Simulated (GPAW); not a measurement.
CsBr (Fm-3m), treated twice.

Symmetry: Fm-3m, No. 225, cubic system. The conventional cell has a = 7.322 Å, b = 7.322 Å, c = 7.322 Å, α = 90.00°, β = 90.00°, γ = 90.00°. Nearest to Cs lie 6 Br at 3.66 Å. Br has 6 Cs at 3.66 Å nearest. Farther neighbours and most contacts between anions are not listed.

```
Cs Br
1.0
     0.00000    3.66104    3.66104
     3.66104    0.00000    3.66104
     3.66104    3.66104    0.00000
Cs Br
1 1
Direct
  0.00000 0.00000 0.00000
  0.50000 0.50000 0.50000
```

The cell and positions are those that the Materials Project relaxed with its own functionals (PBE, PBE+U or r2SCAN), kept fixed. This is not the form that CsBr usually takes at ambient conditions. Spin-orbit coupling is left out unless a run names it.

The first (GPAW, G0W0 on LDA, PAW, 4×4×4 mesh, 153 bands, screening to 78 eV, Godby-Needs plasmon pole) moved the gap on the mesh from 3.94 eV to 6.38 eV.

**Question.** What gap does the second give (GPAW, one-shot PBE0 on LDA, PAW, 4×4×4 mesh, static)?

6.20 eV, that is −0.18 eV from the first. A hybrid holds a fixed share of exchange, and no screening is computed.

Measured cost of this study's runs, whether or not they are used above (GPAW, CsBr, 2 atoms, cutoff 450 eV), all on 4 MPI ranks of Arm Neoverse V2, shared host:

| run | level | k-mesh | bands | screening cutoff | frequencies | wall time |
| --- | --- | --- | --- | --- | --- | --- |
| SCF | LDA | 6×6×6 | – | – | – | 5 s |
| states at fixed density | LDA | 4×4×4 | 340 | – | – | 21 s |
| G0W0 | LDA | 4×4×4 | 153 | 78 eV | plasmon pole | 37 s |
| hybrid levels | PBE0 on LDA | 4×4×4 | – | – | – | 2.8 s |

Each time is that of one step. Some steps read the files of earlier runs, which need not all be listed here.

[Paths, hosts, dates, memory and timing lines, banners, echoed tables and standing remarks are left out of the program output.]

[Logs are printed without paths, hosts, clocks, repeated set-up lines and the standing remarks that a program may print on its own settings, such as how far it seeks lower states.]

[Runs of the session that timed out or met a known fault of the program may be left out.]

[Hosts, paths, dates, database ids (printed as entryN), source tags and the programs' standing remarks are cut or masked in the printed files.]
